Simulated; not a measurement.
# V_Cl in AcClO (P4/nmm), charge +1

Wanted: the geometry of V_Cl at charge +1 in AcClO (P4/nmm), and the states that it brings. We take a cell of 48 host atoms with 1 Cl taken out.

Method: plane-wave PAW DFT, PBEsol and HSE06; relaxation and single points of a defect supercell at fixed charge in a uniform background.

This is a report of a sequence of runs, with most program output left out.

### 1. The structure

The cell holds 47 atoms: 16 Ac, 15 Cl and 16 O. Cell: a = 8.418 Å, b = 8.418 Å, c = 14.076 Å, α = 90.0°, β = 90.0°, γ = 90.0°. It derives from AcClO (space group P4/nmm). Nearest the centre at fractional (0.250, 0.500, 0.316): Ac14 at 3.18 Å, Ac1 at 3.26 Å, Ac13 at 3.26 Å, Ac24 at 3.26 Å, Ac36 at 3.26 Å, O22 at 3.34 Å, O12 at 3.34 Å, O23 at 3.34 Å. The cell carries charge +1.

As a file:

```xyz
47
Lattice="8.4178 0.0000 0.0000 0.0000 8.4178 0.0000 0.0000 0.0000 14.0759" Properties=species:S:1:pos:R:3 pbc="T T T"
Ac    0.0000    2.1044    5.7742
Ac    2.1044    0.0000    1.2638
Cl    2.1044    0.0000    4.4442
Cl    0.0000    2.1044    2.5938
O     0.0000    0.0000    0.0000
O     2.1044    2.1044    0.0000
Ac    0.0000    2.1044   12.8121
Ac    2.1044    0.0000    8.3017
Cl    2.1044    0.0000   11.4822
Cl    0.0000    2.1044    9.6317
O     0.0000    0.0000    7.0380
O     2.1044    2.1044    7.0380
Ac    0.0000    6.3133    5.7742
Ac    2.1044    4.2089    1.2638
Cl    0.0000    6.3133    2.5938
O     0.0000    4.2089    0.0000
O     2.1044    6.3133    0.0000
Ac    0.0000    6.3133   12.8121
Ac    2.1044    4.2089    8.3017
Cl    2.1044    4.2089   11.4822
Cl    0.0000    6.3133    9.6317
O     0.0000    4.2089    7.0380
O     2.1044    6.3133    7.0380
Ac    4.2089    2.1044    5.7742
Ac    6.3133    0.0000    1.2638
Cl    6.3133    0.0000    4.4442
Cl    4.2089    2.1044    2.5938
O     4.2089    0.0000    0.0000
O     6.3133    2.1044    0.0000
Ac    4.2089    2.1044   12.8121
Ac    6.3133    0.0000    8.3017
Cl    6.3133    0.0000   11.4822
Cl    4.2089    2.1044    9.6317
O     4.2089    0.0000    7.0380
O     6.3133    2.1044    7.0380
Ac    4.2089    6.3133    5.7742
Ac    6.3133    4.2089    1.2638
Cl    6.3133    4.2089    4.4442
Cl    4.2089    6.3133    2.5938
O     4.2089    4.2089    0.0000
O     6.3133    6.3133    0.0000
Ac    4.2089    6.3133   12.8121
Ac    6.3133    4.2089    8.3017
Cl    6.3133    4.2089   11.4822
Cl    4.2089    6.3133    9.6317
O     4.2089    4.2089    7.0380
O     6.3133    6.3133    7.0380
```

The host's dielectric constants go in as inputs: (4.22, 4.22, 4.09) for the electrons alone, (15.22, 15.22, 10.58) with the ions, from a response run on this crystal (DFPT, PBEsol) at that run's own cell.

The cell's shortest repeat is 8.4 Å.

### 2. Relaxing the atoms, PBEsol

Each atom starts 0.05 Å or so off its site in a random direction: a symmetric start keeps its symmetry, and would miss off-centre moves and Jahn–Teller distortions. Forces are taken at one point at (¼, ¼, ¼). The cell holds 1 electron fewer than the neutral one, with a uniform background that keeps it neutral on the whole.

qp1.relax/input.yaml

```yaml
crystal:
  lattice:
    - [4.20889852, 0.0, 0.0]
    - [0.0, 4.20889852, 0.0]
    - [0.0, 0.0, 7.03795424]
  atoms:
    - { symbol: Ac, position: [0.0, 0.5, 0.820434] }
    - { symbol: Ac, position: [0.5, 0.0, 0.179566] }
    - { symbol: Cl, position: [0.5, 0.0, 0.631462] }
    - { symbol: Cl, position: [0.0, 0.5, 0.368538] }
    - { symbol: O, position: [0.0, 0.0, 0.0] }
    - { symbol: O, position: [0.5, 0.5, 0.0] }
  supercell: [2, 2, 2]
  defects: [{ vacancy: 14 }]
total_charge: 1
basis:
  ecutwfc: 420
  xc_grid: 2
hamiltonian:
  xc: pbesol
  pseudopotentials:
    kind: paw
    paw: { Cl: "soft_1/Cl.paw", O: "soft_1/O.paw" }
    xc_functional: pbe
kpoints:
  mp_grid: { grid: [1, 1, 1], shift: [0.25, 0.25, 0.25] }
scf:
  occupations: { method: fixed }
  max_iter: 80
output:
  forces: true
  charged_corrections:
    epsilon: [4.22, 4.22, 4.09]
    static_epsilon: [15.22, 15.22, 10.58]
    defect_position: [0.25, 0.5, 0.315731]
relax:
  f_tol: 0.02
  max_steps: 60
  random_displacement: { amplitude: 0.05, seed: 9572 }
checkpoint:
  write: "../qp1.relax.run"
  compress: false
  write_wavefunctions: true
  write_every: 100000
```

Launch:

```
dft run input.yaml --threads 4 --pin off --max-ram 17899MiB --backend cpu --events-out ev --progress --plain --runs-dir out
```

The job ended after 2.3 min (4 threads of Arm Neoverse V1, shared host; peak memory 2.7 GiB; 8.7 min of CPU time).

Step by step:

| step | energy less that of the first step (eV) | largest force component (eV/Å) |
| --- | --- | --- |
| 1 | 0.0000 | 1.2500 |
| 2 | 0.1705 | 2.2116 |
| 3 | -0.7711 | 0.2487 |
| 4 | -0.8787 | 0.0967 |
| 5 | -0.8855 | 0.0443 |
| 6 | -0.8871 | 0.0065 |

Relaxation step 2 was tried and not accepted.

The atoms that moved most (Å, from the sites as typed, ahead of the random displacement, the mean shift of all atoms taken out):

| atom | dx | dy | dz | length |
| --- | --- | --- | --- | --- |
| Cl27 | -0.121 | 0.120 | 0.082 | 0.189 |
| Cl15 | 0.120 | -0.120 | 0.082 | 0.189 |
| Cl39 | -0.119 | -0.119 | 0.078 | 0.186 |
| Cl4 | 0.118 | 0.118 | 0.078 | 0.185 |
| Ac14 | 0.000 | 0.000 | -0.097 | 0.097 |
| Ac31 | 0.000 | 0.000 | 0.075 | 0.075 |
| O12 | 0.000 | 0.019 | -0.063 | 0.066 |
| O22 | 0.018 | 0.000 | -0.063 | 0.066 |

The largest force component ends at 0.0065 eV/Å, within the tolerance of 0.02 eV/Å. The energy fell by 0.89 eV, counted from the randomly displaced start.

Neighbours of the ideal centre at the end:

| atom | distance (Å) |
| --- | --- |
| O23 | 3.278 |
| O22 | 3.278 |
| Ac14 | 3.278 |
| O46 | 3.279 |
| O12 | 3.280 |
| Cl15 | 3.316 |
| Cl27 | 3.319 |
| Ac13 | 3.319 |
| Cl39 | 3.320 |
| Ac36 | 3.322 |
| Cl4 | 3.322 |
| Ac24 | 3.323 |
| Ac1 | 3.323 |

### 3. Single point

This run also reports how far each state near the gap is spread.

qp1.semi/input.yaml

```yaml
crystal:
  checkpoint: "../qp1.relax.run"
  host: checkpoint
total_charge: 1
basis:
  ecutwfc: 420
  xc_grid: 2
hamiltonian:
  xc: pbesol
  pseudopotentials:
    kind: paw
    paw: { Cl: "soft_1/Cl.paw", O: "soft_1/O.paw" }
    xc_functional: pbe
kpoints:
  mp_grid: { grid: [1, 1, 1], shift: [0.25, 0.25, 0.25] }
scf:
  occupations: { method: fixed }
  max_iter: 80
output:
  forces: true
  charged_corrections:
    epsilon: [4.22, 4.22, 4.09]
    static_epsilon: [15.22, 15.22, 10.58]
    defect_position: [0.25, 0.5, 0.315731]
  eigenvalues: true
  eigenstates: { localisation: true }
  populations: true
checkpoint:
  read: "../qp1.relax.run"
  write: "../qp1.semi.run"
  compress: false
  write_wavefunctions: false
  write_every: 100000
```

Wall time 34 s (4 threads); peak memory 2.5 GiB; 2.1 min of CPU time.

States next to the filling edge at the first k-point, on the run's own zero (eigenstates.tsv). The participation number counts the atoms that a state is spread over, of 47; bands count from 0.

| spin | band | energy (eV) | occupation | participation | largest share on | share |
| --- | --- | --- | --- | --- | --- | --- |
| both | 262 | 9.048 | 2.00 | 17.0 | O28 | 0.09 |
| both | 263 | 9.075 | 2.00 | 14.2 | O6 | 0.14 |
| both | 264 | 9.076 | 2.00 | 15.2 | O12 | 0.10 |
| both | 265 | 9.103 | 2.00 | 10.0 | O12 | 0.14 |
| both | 266 | 9.188 | 2.00 | 13.6 | O28 | 0.10 |
| both | 267 | 9.229 | 2.00 | 10.6 | O6 | 0.11 |
| both | 268 | 13.269 | 0.00 | 16.6 | Ac13 | 0.08 |
| both | 269 | 14.043 | 0.00 | 38.6 | Ac31 | 0.04 |
| both | 270 | 14.422 | 0.00 | 39.7 | Cl26 | 0.04 |
| both | 271 | 14.765 | 0.00 | 24.0 | Ac1 | 0.09 |
| both | 272 | 14.887 | 0.00 | 31.1 | Cl26 | 0.08 |

Under PBEsol at one point at (¼, ¼, ¼), the highest filled state is spread over 11 of 47 atoms, and the lowest empty one, 4.04 eV above it, is spread over 17 of 47 atoms.

Valence electrons by atom (Löwdin), nearest atoms first, with the excess over far atoms of the same element, which can also hold differences between inequivalent host sites (the log counts sites from 0):

| atom | distance from the centre (Å) | electrons | excess |
| --- | --- | --- | --- |
| O23 | 3.28 | 6.395 | 0.014 |
| O22 | 3.28 | 6.395 | 0.014 |
| Ac14 | 3.28 | 20.442 | 0.021 |
| O46 | 3.28 | 6.395 | 0.014 |
| O12 | 3.28 | 6.395 | 0.014 |
| Cl15 | 3.32 | 7.118 | 0.030 |
| Cl27 | 3.32 | 7.118 | 0.030 |
| Ac13 | 3.32 | 20.417 | -0.003 |

### 4. Single point on the relaxed structure, HSE06

Exact exchange opens the gap and lessens the self-interaction that spreads bound carriers; this run is a single point, since a relaxation would cost many times more. This run also reports how far each state near the gap is spread.

qp1.hyb/input.yaml, as its differences from qp1.semi/input.yaml of step 3:

```diff
@@ -8,3 +8,3 @@
 hamiltonian:
-  xc: pbesol
+  xc: hse06
   pseudopotentials:
@@ -12,3 +12,2 @@
     paw: { Cl: "soft_1/Cl.paw", O: "soft_1/O.paw" }
-    xc_functional: pbe
 kpoints:
@@ -29,3 +28,3 @@
   read: "../qp1.relax.run"
-  write: "../qp1.semi.run"
+  write: "../qp1.hyb.run"
   compress: false
```

It took 13 min on 4 threads; peak memory 7.5 GiB.

Under HSE06 at one point at (¼, ¼, ¼) the largest force component on this structure is 0.06 eV/Å.

Under HSE06 at one point at (¼, ¼, ¼), the highest filled state is spread over 11 of 47 atoms, and the lowest empty one, 5.34 eV above it, is spread over 16 of 47 atoms.

### 5. Results

| Item | Value |
| --- | --- |
| charge | +1 |
| total moment | none, the run has no spin polarisation |
| energy gained in the first finished relaxation of this state as set up | 0.89 eV, from the randomly displaced start |
| largest displacement from the ideal sites (PBEsol) | 0.19 Å |
| atoms nearest to the centre (PBEsol) | O 3.28, O 3.28, Ac 3.28, O 3.28, O 3.28, Cl 3.32, Cl 3.32, Ac 3.32, Cl 3.32, Ac 3.32, Cl 3.32, Ac 3.32, Ac 3.32 Å |
| highest filled state at the first k-point (PBEsol, one point at (¼, ¼, ¼)) | spread over 11 of 47 atoms |
| lowest empty state at the first k-point (PBEsol, one point at (¼, ¼, ¼)) | 4.04 eV above it, spread over 17 of 47 atoms |
| highest filled state at the first k-point (HSE06, one point at (¼, ¼, ¼)) | spread over 11 of 47 atoms |
| lowest empty state at the first k-point (HSE06, one point at (¼, ¼, ¼)) | 5.34 eV above it, spread over 16 of 47 atoms |

What this shows: At charge +1 the cell relaxes by 0.89 eV from its start (a figure that depends in part on that start) in its first finished relaxation; after the last one (PBEsol) atoms stand up to 0.19 Å from the ideal sites; at the first k-point (PBEsol, one point at (¼, ¼, ¼)) the highest filled state is spread over 11 of 47 atoms and the lowest empty one lies 4.04 eV above it. The energy fell by 0.887 eV from the randomly displaced start; against the sites as typed, Cl27 ends farthest off, by 0.19 Å, once the mean shift is taken out. Limits (PBEsol results): one k-point off the zone centre stands for the whole zone; the images are only 8.4 Å apart; PBEsol makes the gap too small and tends to spread out bound carriers; spin–orbit coupling, which can matter with heavy atoms, is left out.

[Logs are printed without paths, hosts, clocks, repeated set-up lines and the standing remarks that a program may print on its own settings, such as how far it seeks lower states.]

[Hosts, paths, dates, database ids (printed as entryN), source tags and the programs' standing remarks are cut or masked in the printed files.]

[A defect's name tells the site on which it was built; relaxed atoms can leave that site.]

[For some hosts the program warned that the k-mesh of the response run may be too coarse for force constants and the static dielectric constant; such warnings are not shown here.]
